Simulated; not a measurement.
## Br_F in KMgF3 (Pm-3m): charge-transition levels and formation energies

Wanted: the transition levels of a substitutional impurity in KMgF3 (Pm-3m), from a cell of 80 host atoms with 1 F taken out and 1 Br put in.

Calculated with an electronic-structure code; place-levels on PBE runs: charge-transition levels and formation energies with image-charge correction and potential alignment at the atomic sites.

### Step 1. The starting structure

The cell holds 80 atoms: 16 K, 16 Mg, 47 F and 1 Br. Its edges and angles: a = 11.466 Å, b = 11.466 Å, c = 11.466 Å, α = 60.0°, β = 60.0°, γ = 60.0°. It derives from KMgF3 (space group Pm-3m). Nearest the centre at fractional (0.375, 0.625, 0.375): Br26 at 0.00 Å, Mg73 at 2.03 Å, Mg24 at 2.03 Å, F40 at 2.87 Å, K31 at 2.87 Å, K22 at 2.87 Å, F18 at 2.87 Å, F67 at 2.87 Å.

As a file:

```xyz
80
Lattice="0.0000 8.1077 8.1077 8.1077 0.0000 8.1077 8.1077 8.1077 0.0000" Properties=species:S:1:pos:R:3 pbc="T T T"
K     2.0269    2.0269    2.0269
K     6.0808    6.0808    6.0808
Mg    0.0000    0.0000    0.0000
Mg    4.0539    4.0539    4.0539
F     4.0539    2.0269    4.0539
F     4.0539    6.0808    4.0539
F     4.0539    4.0539    2.0269
F     4.0539    4.0539    6.0808
F     6.0808    4.0539    4.0539
F     2.0269    4.0539    4.0539
K     6.0808    6.0808    2.0269
K    10.1346   10.1346    6.0808
Mg    4.0539    4.0539    0.0000
Mg    8.1077    8.1077    4.0539
F     8.1077    6.0808    4.0539
F     8.1077   10.1346    4.0539
F     8.1077    8.1077    2.0269
F     8.1077    8.1077    6.0808
F    10.1346    8.1077    4.0539
F     6.0808    8.1077    4.0539
K     6.0808    2.0269    6.0808
K    10.1346    6.0808   10.1346
Mg    4.0539    0.0000    4.0539
Mg    8.1077    4.0539    8.1077
F     8.1077    2.0269    8.1077
Br    8.1077    6.0808    8.1077
F     8.1077    4.0539    6.0808
F     8.1077    4.0539   10.1346
F    10.1346    4.0539    8.1077
F     6.0808    4.0539    8.1077
K    10.1346    6.0808    6.0808
K    14.1885   10.1346   10.1346
Mg    8.1077    4.0539    4.0539
Mg   12.1616    8.1077    8.1077
F    12.1616    6.0808    8.1077
F    12.1616   10.1346    8.1077
F    12.1616    8.1077    6.0808
F    12.1616    8.1077   10.1346
F    14.1885    8.1077    8.1077
F    10.1346    8.1077    8.1077
K     2.0269    6.0808    6.0808
K     6.0808   10.1346   10.1346
Mg    0.0000    4.0539    4.0539
Mg    4.0539    8.1077    8.1077
F     4.0539    6.0808    8.1077
F     4.0539   10.1346    8.1077
F     4.0539    8.1077    6.0808
F     4.0539    8.1077   10.1346
F     6.0808    8.1077    8.1077
F     2.0269    8.1077    8.1077
K     6.0808   10.1346    6.0808
K    10.1346   14.1885   10.1346
Mg    4.0539    8.1077    4.0539
Mg    8.1077   12.1616    8.1077
F     8.1077   10.1346    8.1077
F     8.1077   14.1885    8.1077
F     8.1077   12.1616    6.0808
F     8.1077   12.1616   10.1346
F    10.1346   12.1616    8.1077
F     6.0808   12.1616    8.1077
K     6.0808    6.0808   10.1346
K    10.1346   10.1346   14.1885
Mg    4.0539    4.0539    8.1077
Mg    8.1077    8.1077   12.1616
F     8.1077    6.0808   12.1616
F     8.1077   10.1346   12.1616
F     8.1077    8.1077   10.1346
F     8.1077    8.1077   14.1885
F    10.1346    8.1077   12.1616
F     6.0808    8.1077   12.1616
K    10.1346   10.1346   10.1346
K    14.1885   14.1885   14.1885
Mg    8.1077    8.1077    8.1077
Mg   12.1616   12.1616   12.1616
F    12.1616   10.1346   12.1616
F    12.1616   14.1885   12.1616
F    12.1616   12.1616   10.1346
F    12.1616   12.1616   14.1885
F    14.1885   12.1616   12.1616
F    10.1346   12.1616   12.1616
```

Screening for the image-charge correction: ε∞ = 2.07, ε0 = 7.24, computed on the host (DFPT, PBE).

The cell's shortest repeat is 11.5 Å.

### Step 2. The runs of each charge state

Levels follow from differences of total energies between charge states, each relaxed by itself.

Each atom starts 0.05 Å or so off its site in a random direction: a symmetric start keeps its symmetry, and would miss off-centre moves and Jahn–Teller distortions. Forces are taken at the zone centre alone. The cell holds 1 electron more than the neutral one, with a uniform background that keeps it neutral on the whole. The electron count is odd, so at least one spin is unpaired; this run locks the moment at 1 μB.

One of the inputs; charge, spin and start change from state to state.

qm1_M1.relax/input.yaml

```yaml
crystal:
  lattice:
    - [0.0, 4.05385588, 4.05385588]
    - [4.05385588, 0.0, 4.05385588]
    - [4.05385588, 4.05385588, 0.0]
  atoms:
    - { symbol: K, position: [0.25, 0.25, 0.25] }
    - { symbol: K, position: [0.75, 0.75, 0.75] }
    - { symbol: Mg, position: [0.0, 0.0, 0.0] }
    - { symbol: Mg, position: [0.5, 0.5, 0.5] }
    - { symbol: F, position: [0.25, 0.75, 0.25] }
    - { symbol: F, position: [0.75, 0.25, 0.75] }
    - { symbol: F, position: [0.25, 0.25, 0.75] }
    - { symbol: F, position: [0.75, 0.75, 0.25] }
    - { symbol: F, position: [0.25, 0.75, 0.75] }
    - { symbol: F, position: [0.75, 0.25, 0.25] }
  supercell: [2, 2, 2]
  defects: [{ substitution: { at: 25, symbol: Br } }]
total_charge: -1
basis:
  ecutwfc: 420
  xc_grid: 2
hamiltonian:
  xc: pbe
kpoints:
  mp_grid: { grid: [1, 1, 1] }
magnetization:
  spin_polarized: true
  initial_magnetization: 1
  spin_locking: { lock_magnetization: hard }
scf:
  occupations: { method: fixed }
  max_iter: 80
output:
  forces: true
  charged_corrections: { epsilon: 2.07, static_epsilon: 7.24 }
relax:
  f_tol: 0.02
  max_steps: 80
  random_displacement: { amplitude: 0.05, seed: 2243 }
checkpoint:
  write: "../qm1_M1.relax.run"
  compress: false
  write_wavefunctions: true
  write_every: 100000
```

Launch:

```
$ dft run input.yaml --threads 4 --pin off --max-ram 6594MiB --backend cpu --events-out ev --progress --plain --runs-dir out
```

The run of this state that the levels use, under PBE:

qm1_M1.point/input.yaml

```yaml
crystal:
  checkpoint: "../qm1_M1.relax.run"
  host: checkpoint
total_charge: -1
basis:
  ecutwfc: 420
  xc_grid: 2
hamiltonian:
  xc: pbe
kpoints:
  mp_grid: { grid: [1, 1, 1] }
magnetization:
  spin_polarized: true
  initial_magnetization: 1
  spin_locking: { lock_magnetization: hard }
scf:
  occupations: { method: fermi_dirac, width: 0.01 }
  max_iter: 80
output:
  forces: true
  eigenvalues: true
  charged_corrections:
    epsilon: 2.07
    static_epsilon: 7.24
    defect_position: [0.375, 0.625, 0.375]
  eigenstates: { localisation: true }
  populations: true
  efg: {}
  band_densities: [{ bands: [v1, v1] }, { bands: [c1, c1] }]
  write_density: true
  write_potential: true
  volumetric_format: npy
checkpoint:
  read: "../qm1_M1.relax.run"
  write: "../qm1_M1.point.run"
  compress: false
  write_wavefunctions: false
  write_every: 100000
```

Relaxations under PBE at the zone centre alone; times on 4 threads of Arm Neoverse V2, shared host:

```
charge  moment (μB)  occupations        outcome  steps  largest displacement against the far atoms (Å)     time
    −1            1        fixed      converged      5                                            0.37     94 s
     0            0        fixed      converged      5                                            0.37     45 s
    +1            1        fixed  not converged      -                                               -  1.8 min
    +1            1  fermi-dirac      converged      5                                            0.41  3.3 min
```

Single points under PBE at the zone centre alone; times on 4 threads of Arm Neoverse V2, shared host:

```
charge  moment (μB)  occupations    outcome  time
    −1            1  fermi-dirac  converged  25 s
     0            0  fermi-dirac  converged  14 s
    +1            1  fermi-dirac  converged  23 s
```

Distances (Å) from Br26 to the nearest atoms after relaxation with PBE:

```
charge  moment (μB)       1.       2.      3.      4.      5.      6.
    −1            1  Mg 2.40  Mg 2.40  K 3.02  K 3.02  K 3.03  K 3.03
     0            0  Mg 2.40  Mg 2.40  K 3.02  K 3.02  K 3.02  K 3.03
    +1            1  Mg 2.44  Mg 2.44  F 2.97  F 2.97  F 2.97  F 2.97
```

### Step 3. Levels against the band edges, PBE

A charged cell interacts with its images and the background, and its potential has another zero than the host's. place-levels removes the first by a point-charge model, screened by the static dielectric constant since the ions have relaxed around the charge, and the second by comparing potentials at atoms far from the defect.

The host is a run of the defect-free crystal in the same cutoffs, grids and k-points, so that basis and sampling errors cancel in part in the differences. The host is run in a cell of 10 atoms on a matching mesh. Its band edges are searched through the zone by a band path, so the gap is smaller than, or equal to, that on the mesh. Chemical potentials are energies per atom of F (F2 molecule) and Br (solid Br2 (Cmce)), run with the same functional and cutoff.

levels.point.yaml

```yaml
host:
  run: host.point.run
states: [qm1_M1.point.run, q0.point.run, qp1_M1.point.run]
geometry_from:
  qm1_M1.point.run: qm1_M1.relax.run
  q0.point.run: q0.relax.run
  qp1_M1.point.run: qp1_M1.relax_smeared.run
chemical_potentials:
  F:
    energy: -805.59326
    dataset: <sha256 of the dataset>
  Br:
    energy: -2783.181361
    dataset: "<sha256 of the dataset>"
```

Launch:

```
$ dft place-levels levels.point.yaml -- --threads 4 --pin off --max-ram 6594MiB
```

Numbers of over 12 decimals in the logs are rounded to 6 here.

The program printed:

```text
[... repeated set-up lines and file paths are left out, and long positions are rounded to six places ...]
(+1/0) 0.542 eV above the valence edge, 6.417 eV under the conduction edge
(0/-1) 6.991 eV above the valence edge (+7.204 eV without the band-filling correction), in the conduction band
formation energy of charge +1: +4.109 eV with the Fermi level at the valence edge
formation energy of charge 0: +4.651 eV with the Fermi level at the valence edge
formation energy of charge -1: +11.642 eV with the Fermi level at the valence edge
  edges by pbe, gap 6.958 eV; the host is sampled to repeats of 11.47 Å
  the defect's cells are sampled to repeats of 11.47 Å, like sampling
  charge +1: -96291.5166 eV with its correction of +0.410 eV, at epsilon 7.24, aligned at sites: +0.1290 eV, mean over 27 atomic sites at or beyond 5.73 Å from the defect at [0.3750, 0.6250, 0.3750], with +0.000000 for the charge's moments and without [...]
  states[2] (qp1_M1.point.run): levels filled in part (TS 0.014 eV): its energy is of no whole electron's
  charge 0: +0.000 eV for its dipole among its images, +0.000 omitted
  charge -1: -96278.9956 eV with its correction of +0.040 eV, at epsilon 7.24, aligned at sites: +0.2410 eV, mean over 27 atomic sites at or beyond 5.73 Å from the defect at [0.3750, 0.6250, 0.3750], with +0.005440 for the charge's moments and without [...]
  of states[2] (qp1_M1.point.run): how wide its charge is, is not read beside other atoms or cores, and a band state would take no correction. [...]
  of states[1] (q0.point.run): its only k-point is the zone centre, where a defect's energies can be off by tenths of an eV or more: see "From the zone centre to a mesh" in the quickstart; [...]
  of states[0] (qm1_M1.point.run): how wide its charge is, is not read beside other atoms or cores, and a band state would take no correction. [...]
```

Wall time 0.18 s (4 threads of Arm Neoverse V2, shared host).

Levels between the charges placed, in eV above the valence top:

```
     gap (eV)  (+1/0)  (0/−1)
PBE      6.96    0.54    6.99
```

Corrections by state:

```
charge  moment (μB)  image terms and alignment (eV)  band filling (eV)  ε used  over the lowest of its charge, as the program ranks them, band filling apart (eV)
    +1          1.0                           0.410                  -    7.24                                                                              0.000
     0          0.0                           0.000                  -       -                                                                              0.000
    −1          1.0                           0.040             -0.213    7.24                                                                              0.000
```

From the program's caveats on the states, each cut to its opening words:

- charge +1 (1 μB), −1 (1 μB): how wide its charge is, is not read beside other atoms or cores, and a band state would take no correction
- charge +1 (1 μB), 0, −1 (1 μB): its only k-point is the zone centre, where a defect's energies can be off by tenths of an eV or more
- charge +1 (1 μB): its alignment with the host at atomic sites is doubtful: the mean over the far sites moves by -0.0543 eV from their farther parts to their nearer, more than [...]
- charge +1 (1 μB): its displacements don't fall off away from the defect: farther atoms stand 0.058 Å off the host's places
- charge 0, −1 (1 μB): its displacements don't fall off away from the defect: farther atoms stand 0.063 Å off the host's places
- charge −1 (1 μB): a band-filling correction moves a carrier to the host's band edge, which changes its energy by -0.213 eV
- charge −1 (1 μB): flagged: stability check not made

Chemical potentials of the elements' reference phases, run alike. Formation energy by charge state (elemental references; gap 6.96 eV):

```
charge  at valence top (eV)  at conduction bottom (eV)  correction included (eV)
    +1                 4.11                      11.07                      0.41
     0                 4.65                       4.65                      0.00
    −1                11.64                       4.68                     -0.17
```

(Fermi level (eV), lowest formation energy (eV)): (0.00, 4.11), (0.63, 4.65), (1.26, 4.65), (1.90, 4.65), (2.53, 4.65), (3.16, 4.65), (3.80, 4.65), (4.43, 4.65), (5.06, 4.65), (5.69, 4.65), (6.33, 4.65), (6.96, 4.65)

The lowest state changes at 0.54 eV (+1/0) above the valence top.

### Step 4. Results

```
gap of the host                                                             : 6.96 eV (PBE)
level (plus 1/0)                                                            : 0.54 eV above the valence top
level (0/minus 1)                                                           : 6.99 eV above the valence top, past the conduction bottom (7.20 eV above the valence top without the band-filling term)
lowest of the charges placed, just above the valence top (0.02 eV)          : +1
lowest of the charges placed, just below the conduction bottom (0.02 eV)    : 0
lowest formation energy at mid-gap of the charges run, elemental references : 4.65 eV
```

**Reading.** Of the charges placed (−1, 0 and +1), the lowest changes at 0.54 eV (+1/0) above the valence top, in a gap of 6.96 eV. Charges above +1 were not placed, so these runs say nothing of levels that involve them. States placed: +1 at 1 μB; 0 at 0 μB; −1 at 1 μB. Other spin states or structures, where not listed, weren't placed. The program finds carriers beyond a band edge of the host and adds a band-filling term at charge −1 (-0.21 eV); steps to such a charge show no bound level, and a defect level inside a band would be read the same way. Br is taken at its element; compounds, which aren't counted here, bound the chemical potentials and would shift these formation energies. The program doubts the alignment of potentials for at least one state, a sign that the cell is small. Limits: sampling at the zone centre alone can move energies of charged and open-shell states by tenths of an eV or more in cells of this size; PBE makes the gap too small and tends to spread out bound carriers; where a gas molecule sets a chemical potential or the host's formation energy, its binding is uncorrected.

[Logs are printed without paths, hosts, clocks, repeated set-up lines and the standing remarks that a program may print on its own settings, such as how far it seeks lower states.]

[Hosts, paths, dates, database ids (printed as entryN), source tags and the programs' standing remarks are cut or masked in the printed files.]

[Where a table of states has a column of steps, it counts the stored structures, which are thinned; the runs took as many ionic steps or more.]

[A defect's name tells the site on which it was built; relaxed atoms can leave that site.]

[For some hosts the program warned that the k-mesh of the response run may be too coarse for force constants and the static dielectric constant; such warnings are not shown here.]
